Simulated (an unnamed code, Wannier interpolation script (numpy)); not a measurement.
# Strain and the Hall conductivities of LaZn

How sensitive is the Hall response of LaZn to the lattice?

Method: PBE, plane waves, spinors with spin–orbit coupling; Wannier interpolation on the unnamed code's states.

Report form: the programs' logs are mostly left out.

### Step 1. Set-up

The structure is cubic, space group Pm-3m (No. 221). Conventional cell: a = 3.750 Å, b = 3.750 Å, c = 3.750 Å, α = 90.00°, β = 90.00°, γ = 90.00°. Nearest to La lie 8 Zn at 3.25 Å. Zn has 8 La at 3.25 Å nearest. Farther neighbours are not listed.

The cell is taken from the Crystallography Open Database. 

### Step 2. The state with spin–orbit coupling, the unnamed code

A spin Hall current needs spin–orbit coupling here, so the states are spinors from the start. The run fixes the density and the energy scale for the windows of the Wannier step. A path through the zone is solved too, as a test for the model.

The input, input.yaml:

```yaml
crystal:
  lattice:
    - [3.75, 0.0, 0.0]
    - [0.0, 3.75, 0.0]
    - [0.0, 0.0, 3.75]
  atoms:
    - { symbol: La, position: [0.5, 0.5, 0.5] }
    - { symbol: Zn, position: [0.0, 0.0, 0.0] }
kpoints:
  mp_grid: { grid: [6, 6, 6] }
  band_path:
    path:
      - [0.0, 0.0, 0.0]
      - [0.0, 0.5, 0.0]
      - [0.5, 0.5, 0.0]
      - [0.0, 0.0, 0.0]
      - [0.5, 0.5, 0.5]
      - [0.0, 0.5, 0.0]
    npoints: 15
scf:
  occupations: { method: fermi_dirac, width: 0.05 }
  n_extra_bands: 37
  max_iter: 120
hamiltonian:
  xc: pbe
magnetization:
  noncollinear: true
  spin_orbit: true
output:
  write_bands: true
  eigenvalues: true
checkpoint:
  write: ck
```

Run with:

```
$ dft run input.yaml --threads 4 --pin off --max-ram 9216MiB --backend cpu --events-out ev --progress --plain --runs-dir out
```

Elapsed: 10 s, on 4 threads of Intel Xeon Platinum 8488C (Sapphire Rapids), shared host; peak memory 0.69 GiB.

Read from the output:

```yaml
fermi_energy: 10.74 eV
```

The run, held to time reversal, converged; its Fermi energy lies at 10.74 eV on this program's zero.

### Step 3. Wannier functions

Hall sums need up to millions of k-points, far too many to solve directly. Wannier functions carry the Hamiltonian from a coarse mesh to any point. States in the frozen window are kept exactly on the mesh, and the wide outer window gives the s and p orbitals states to project on.

Trial orbitals: La 6s, La 6p, La 5d, La 4f, Zn 4s, Zn 4p and Zn 3d (50 spinor functions). The windows are counted from the Fermi energy of the run before: outer to 28.1 eV above it, frozen to 3.0 eV.

input.yaml, the sections that differ from step 2:

```yaml
kpoints:
  mp_grid: { grid: [6, 6, 6] }
checkpoint:
  read: ck
output:
  wannier:
    kmesh: [4, 4, 4]
    projections:
      - { species: La, l: s, shell: 6 }
      - { species: La, l: p, shell: 6 }
      - { species: La, l: d, shell: 5 }
      - { species: La, l: f, shell: 4 }
      - { species: Zn, l: s, shell: 4 }
      - { species: Zn, l: p, shell: 4 }
      - { species: Zn, l: d, shell: 3 }
    seedname: w
    disentanglement: { window: [3.49, 38.82], frozen_window: [3.49, 13.74] }
# crystal, scf, hamiltonian, magnetization: as in step 2
```

Wall time 12 s (4 threads); peak memory 0.78 GiB; 35 s of CPU time.

The run warns that some states missed the solver's threshold; the test on the path below shows whether that reached the model.

The run wrote the overlaps, projections and energies for the next step.

### Step 4. Berry-phase sums

The spin Berry curvature peaks sharply where spin–orbit coupling splits states near the Fermi energy, so the sum is repeated on finer meshes, and a temperature smooths the occupation step.

A script picks the subspace from the projections, lowers the spread by a short descent, and takes spin and orbital operators from the orthonormalised projections. Pairs of states closer than 0.02 eV are damped in the spin and orbital sums (the key broadening serves the optics alone). Meshes are rounded to multiples of the Wannier mesh, and the results are averaged over the point group, which imposes its zeros and equalities. The tops of the windows are set anew from the energies on the Wannier mesh. 

The input, berry.in:

```
seed = w
model = projections
fermi_energy = 10.74026
temperature = 300
threads = 4
electrons = 15
meshes = 20 20 20  44 44 44  68 68 68
reduce_mesh = true
outer_window = 3.49 34.90
frozen_window = 3.49 13.74
subspace_iterations = 15
spread_steps = 150
start = atomic
broadening = 0.1
bands_file = bands.tsv
path = 0 0 0  0 0.5 0  0.5 0.5 0  0 0 0  0.5 0.5 0.5  0 0.5 0
check_window = 1.5
```

Run with:

```
$ python berry.py berry.in
```

Elapsed: 87 s, on 4 threads; peak memory 0.51 GiB.

Counting electrons on the dense mesh moves the Fermi energy by +40 meV from the typed one; the mesh and smearing of the self-consistent run and the miss of the model all enter. All sums of the script use the moved value.

The model follows the run's bands within 1.5 eV of the Fermi energy to 15 meV r.m.s. and 55 meV at worst, inside the 50 and 400 meV that were set as limits.

On the meshes from coarse to fine the spin Hall component z:xy at 300 K reads 447, 450 and 456 (hbar/e) S/cm. The last step changes it by about 1 %, so at the Fermi energy the sum has settled for this model.

T = 300 K, mesh [68, 68, 68]. Table of spin Hall conductivity, z:xy = x:yz = y:zx by shift of the Fermi energy, zero at the neutral filling:

| shift of the Fermi energy (eV) | spin Hall conductivity, z:xy = x:yz = y:zx ((hbar/e) S/cm) |
| --- | --- |
| -1.50 | 2.9 |
| -1.40 | 6.2 |
| -1.35 | 10.9 |
| -1.25 | 23.7 |
| -1.20 | 33.4 |
| -1.10 | 81.6 |
| -1.00 | 218 |
| -0.95 | 256 |
| -0.85 | 271 |
| -0.75 | 270 |
| -0.70 | 275 |
| -0.60 | 288 |
| -0.55 | 295 |
| -0.45 | 312 |
| -0.35 | 354 |
| -0.30 | 400 |
| -0.20 | 456 |
| -0.10 | 470 |
| -0.05 | 475 |
| 0.00 | 456 |
| 0.05 | 389 |
| 0.10 | 274 |
| 0.20 | 116 |
| 0.30 | 52.8 |
| 0.35 | 11.6 |
| 0.45 | -73.6 |
| 0.55 | -136 |
| 0.60 | -141 |
| 0.70 | -94.8 |
| 0.75 | -66 |
| 0.85 | -52.6 |
| 0.95 | -80.4 |
| 1.00 | -124 |
| 1.10 | -267 |
| 1.20 | -112 |
| 1.25 | 26.4 |
| 1.35 | 244 |
| 1.40 | 320 |
| 1.50 | 404 |

### Step 5. SCF on spinors, the unnamed code

The cell is changed (volume strain +0.030, counted from the unstrained cell), and the chain is run anew.

The cell differs from the one that the last finished run ended in (a 3.750 → 3.787 Å, b 3.750 → 3.787 Å, c 3.750 → 3.787 Å).

input.yaml, the sections that differ from step 3:

```yaml
crystal:
  lattice:
    - [3.78713113, 0.0, 0.0]
    - [0.0, 3.78713113, 0.0]
    - [0.0, 0.0, 3.78713113]
  atoms:
    - { symbol: La, position: [0.5, 0.5, 0.5] }
    - { symbol: Zn, position: [0.0, 0.0, 0.0] }
kpoints:
  mp_grid: { grid: [6, 6, 6] }
  band_path:
    path:
      - [0.0, 0.0, 0.0]
      - [0.0, 0.5, 0.0]
      - [0.5, 0.5, 0.0]
      - [0.0, 0.0, 0.0]
      - [0.5, 0.5, 0.5]
      - [0.0, 0.5, 0.0]
    npoints: 15
output:
  write_bands: true
  eigenvalues: true
checkpoint:
  write: ck
# scf, hamiltonian, magnetization: as in step 3
```

Run with:

```
$ dft run input.yaml --threads 4 --pin off --max-ram 9216MiB --backend cpu --events-out ev --progress --plain --runs-dir out
```

Elapsed: 9.3 s, on 4 threads; peak memory 0.7 GiB.

Numbers from this step:

- Fermi energy: 10.37 eV

The run, held to time reversal, converged; its Fermi energy lies at 10.37 eV on this program's zero.

### Step 6. Wannier functions

The Wannier step is made anew for this run.

Trial orbitals: La 6s, La 6p, La 5d, La 4f, Zn 4s, Zn 4p and Zn 3d (50 spinor functions). The windows are counted from the Fermi energy of the run before: outer to 27.5 eV above it, frozen to 3.0 eV.

input.yaml, the sections that differ from step 5:

```yaml
kpoints:
  mp_grid: { grid: [6, 6, 6] }
checkpoint:
  read: ck
output:
  wannier:
    kmesh: [4, 4, 4]
    projections:
      - { species: La, l: s, shell: 6 }
      - { species: La, l: p, shell: 6 }
      - { species: La, l: d, shell: 5 }
      - { species: La, l: f, shell: 4 }
      - { species: Zn, l: s, shell: 4 }
      - { species: Zn, l: p, shell: 4 }
      - { species: Zn, l: d, shell: 3 }
    seedname: w
    disentanglement: { window: [3.16, 37.91], frozen_window: [3.16, 13.37] }
# crystal, scf, hamiltonian, magnetization: as in step 5
```

Elapsed: 10 s, on 4 threads; peak memory 0.79 GiB.

The run warns that some states missed the solver's threshold; the test on the path below shows whether that reached the model.

The run wrote the overlaps, projections and energies for the next step.

### Step 7. Sums over the zone

The script again builds its own model from the overlaps and sums it.

The input, berry.in:

```
seed = w
model = projections
fermi_energy = 10.37171
temperature = 300
threads = 4
electrons = 15
meshes = 20 20 20  44 44 44  68 68 68
reduce_mesh = true
outer_window = 3.16 33.96
frozen_window = 3.16 13.37
subspace_iterations = 15
spread_steps = 150
start = atomic
l_leaves_out = 2 6  # p shells of the metals
broadening = 0.05
bands_file = bands.tsv
path = 0 0 0  0 0.5 0  0.5 0.5 0  0 0 0  0.5 0.5 0.5  0 0.5 0
check_window = 1.5
```

Run with:

```
$ python berry.py berry.in
```

Elapsed: 76 s, on 4 threads; peak memory 0.51 GiB; 3.4 min of CPU time.

Counting electrons on the dense mesh moves the Fermi energy by +39 meV from the typed one; the mesh and smearing of the self-consistent run and the miss of the model all enter. All sums of the script use the moved value.

The model follows the run's bands within 1.5 eV of the Fermi energy to 15 meV r.m.s. and 65 meV at worst, inside the 50 and 400 meV that were set as limits.

On the meshes from coarse to fine the spin Hall component z:xy at 300 K reads 442, 433 and 433 (hbar/e) S/cm. The last step changes it by under 1 %, so at the Fermi energy the sum has settled for this model.

### Step 8. The state with spin–orbit coupling, the unnamed code

The cell is changed (volume strain -0.060, counted from the unstrained cell), and the chain is run anew.

The cell differs from the one that the last finished run ended in (a 3.787 → 3.673 Å, b 3.787 → 3.673 Å, c 3.787 → 3.673 Å).

input.yaml, the sections that differ from step 6:

```yaml
crystal:
  lattice:
    - [3.67344791, 0.0, 0.0]
    - [0.0, 3.67344791, 0.0]
    - [0.0, 0.0, 3.67344791]
  atoms:
    - { symbol: La, position: [0.5, 0.5, 0.5] }
    - { symbol: Zn, position: [0.0, 0.0, 0.0] }
kpoints:
  mp_grid: { grid: [6, 6, 6] }
  band_path:
    path:
      - [0.0, 0.0, 0.0]
      - [0.0, 0.5, 0.0]
      - [0.5, 0.5, 0.0]
      - [0.0, 0.0, 0.0]
      - [0.5, 0.5, 0.5]
      - [0.0, 0.5, 0.0]
    npoints: 15
output:
  write_bands: true
  eigenvalues: true
checkpoint:
  write: ck
# scf, hamiltonian, magnetization: as in step 6
```

Run with:

```
$ dft run input.yaml --threads 4 --pin off --max-ram 9216MiB --backend cpu --events-out ev --progress --plain --runs-dir out
```

Run time: 8.4 s. Hardware: 4 threads; peak memory 0.66 GiB; 31 s of CPU time.

Numbers from this step:

| Property | Result |
| --- | --- |
| Fermi energy | 11.55 eV |

The run, held to time reversal, converged; its Fermi energy lies at 11.55 eV on this program's zero.

### Step 9. Overlaps and projections

Trial orbitals: La 6s, La 6p, La 5d, La 4f, Zn 4s, Zn 4p and Zn 3d (50 spinor functions). The windows are counted from the Fermi energy of the run before: outer to 29.3 eV above it, frozen to 3.0 eV.

input.yaml, the sections that differ from step 8:

```yaml
kpoints:
  mp_grid: { grid: [6, 6, 6] }
checkpoint:
  read: ck
output:
  wannier:
    kmesh: [4, 4, 4]
    projections:
      - { species: La, l: s, shell: 6 }
      - { species: La, l: p, shell: 6 }
      - { species: La, l: d, shell: 5 }
      - { species: La, l: f, shell: 4 }
      - { species: Zn, l: s, shell: 4 }
      - { species: Zn, l: p, shell: 4 }
      - { species: Zn, l: d, shell: 3 }
    seedname: w
    disentanglement: { window: [4.22, 40.81], frozen_window: [4.22, 14.55] }
# crystal, scf, hamiltonian, magnetization: as in step 8
```

It took 10 s on 4 threads; peak memory 0.76 GiB.

The run warns that some states missed the solver's threshold; the test on the path below shows whether that reached the model.

The run wrote the overlaps, projections and energies for the next step.

### Step 10. Sums over the zone

The input, berry.in:

```
seed = w
model = projections
fermi_energy = 11.54616
temperature = 300
threads = 4
electrons = 15
meshes = 20 20 20  44 44 44  68 68 68
reduce_mesh = true
outer_window = 4.22 36.95
frozen_window = 4.22 14.55
subspace_iterations = 15
spread_steps = 150
start = atomic
broadening = 0.1
bands_file = bands.tsv
path = 0 0 0  0 0.5 0  0.5 0.5 0  0 0 0  0.5 0.5 0.5  0 0.5 0
check_window = 1.5
```

Run with:

```
$ python berry.py berry.in
```

Elapsed: 80 s, on 4 threads; peak memory 0.47 GiB; 3.7 min of CPU time.

Counting electrons on the dense mesh moves the Fermi energy by +49 meV from the typed one; the mesh and smearing of the self-consistent run and the miss of the model all enter. All sums of the script use the moved value.

The model follows the run's bands within 1.5 eV of the Fermi energy to 16 meV r.m.s. and 65 meV at worst, inside the 50 and 400 meV that were set as limits.

On the meshes from coarse to fine the spin Hall component z:xy at 300 K reads 453, 453 and 456 (hbar/e) S/cm. The last step changes it by under 1 %, so at the Fermi energy the sum has settled for this model.

### Step 11. Trends

| run | spin Hall conductivity ((hbar/e) S/cm) | miss along the path near the Fermi energy, r.m.s. (eV) | core-minutes |
| --- | --- | --- | --- |
| unstrained | 456 | 0.0151 | 7.3 |
| volume strain +0.030 | 433 | 0.0151 | 6.4 |
| volume strain -0.060 | 456 | 0.0157 | 6.5 |

The runs together, line z:xy. The spin Hall conductivity, z:xy by shift of the Fermi energy, zero at the neutral filling; values in (hbar/e) S/cm:

| shift of the Fermi energy (eV) | unstrained | volume strain +0.030 | volume strain -0.060 |
| --- | --- | --- | --- |
| -1.50 | 2.9 | -2.2 | 7.1 |
| -1.40 | 6.2 | 0.6 | 10.7 |
| -1.35 | 10.9 | 2.8 | 15.3 |
| -1.25 | 23.7 | 11.5 | 30.3 |
| -1.20 | 33.4 | 16.7 | 44.3 |
| -1.10 | 81.6 | 57.8 | 107 |
| -1.00 | 218 | 180 | 271 |
| -0.95 | 256 | 228 | 317 |
| -0.85 | 271 | 262 | 324 |
| -0.75 | 270 | 271 | 309 |
| -0.70 | 275 | 278 | 304 |
| -0.60 | 288 | 285 | 305 |
| -0.55 | 295 | 288 | 310 |
| -0.45 | 312 | 296 | 326 |
| -0.35 | 354 | 317 | 368 |
| -0.30 | 400 | 342 | 432 |
| -0.20 | 456 | 417 | 481 |
| -0.10 | 470 | 450 | 456 |
| -0.05 | 475 | 456 | 461 |
| 0.00 | 456 | 433 | 456 |
| 0.05 | 389 | 350 | 404 |
| 0.10 | 274 | 230 | 293 |
| 0.20 | 116 | 102 | 123 |
| 0.30 | 52.8 | 43.4 | 69.8 |
| 0.35 | 11.6 | 0.5 | 42.1 |
| 0.45 | -73.6 | -60.4 | -37.1 |
| 0.55 | -136 | -164 | -104 |
| 0.60 | -141 | -170 | -114 |
| 0.70 | -94.8 | -113 | -105 |
| 0.75 | -66 | -88.7 | -77.4 |
| 0.85 | -52.6 | -65.3 | -43.7 |
| 0.95 | -80.4 | -103 | -59.6 |
| 1.00 | -124 | -176 | -83.4 |
| 1.10 | -267 | -210 | -229 |
| 1.20 | -112 | -12.1 | -321 |
| 1.25 | 26.4 | 127 | -236 |
| 1.35 | 244 | 318 | 41.3 |
| 1.40 | 320 | 386 | 120 |
| 1.50 | 404 | 378 | 263 |

The three components z:xy, x:yz and y:zx, in (ħ/e) S/cm:

| run | z:xy | x:yz | y:zx |
| --- | --- | --- | --- |
| unstrained | 456 | 456 | 456 |
| volume strain +0.030 | 433 | 433 | 433 |
| volume strain -0.060 | 456 | 456 | 456 |

### Step 12. Summary of results

```yaml
spin_hall_conductivity_z_xy_unstrained: 456 (hbar/e) S/cm
spin_hall_conductivity_z_xy_volume_strain_plus_0p030: 433 (hbar/e) S/cm
spin_hall_conductivity_z_xy_volume_strain_minus_0p060: 456 (hbar/e) S/cm
```

The three components, equal by symmetry, span 433 to 456 (ħ/e) S/cm over the 3 runs whose values stand. Atoms moved with the cell and were not relaxed. The key l_leaves_out is set in some of the runs alone, so the orbital Hall values in their logs rest on different operators. Only the intrinsic part is computed; wherever there are carriers, scattering adds side-jump and skew parts of either sign.

[Logs and program files are shortened in this print: banners, set-up blocks, solver, clock and traceback lines can be left out without a mark of their own.]

[Logs are printed without paths, hosts, clocks, repeated set-up lines and the standing remarks that a program may print on its own settings, such as how far it seeks lower states.]

[Hosts, paths, dates, database ids (printed as entryN), source tags and the programs' standing remarks are cut or masked in the printed files.]

[Where a cell is said to come from a database of computed structures, the database is the Materials Project.]

[Lattice constants of own cells that a recipe calls measured were typed without a cited source.]
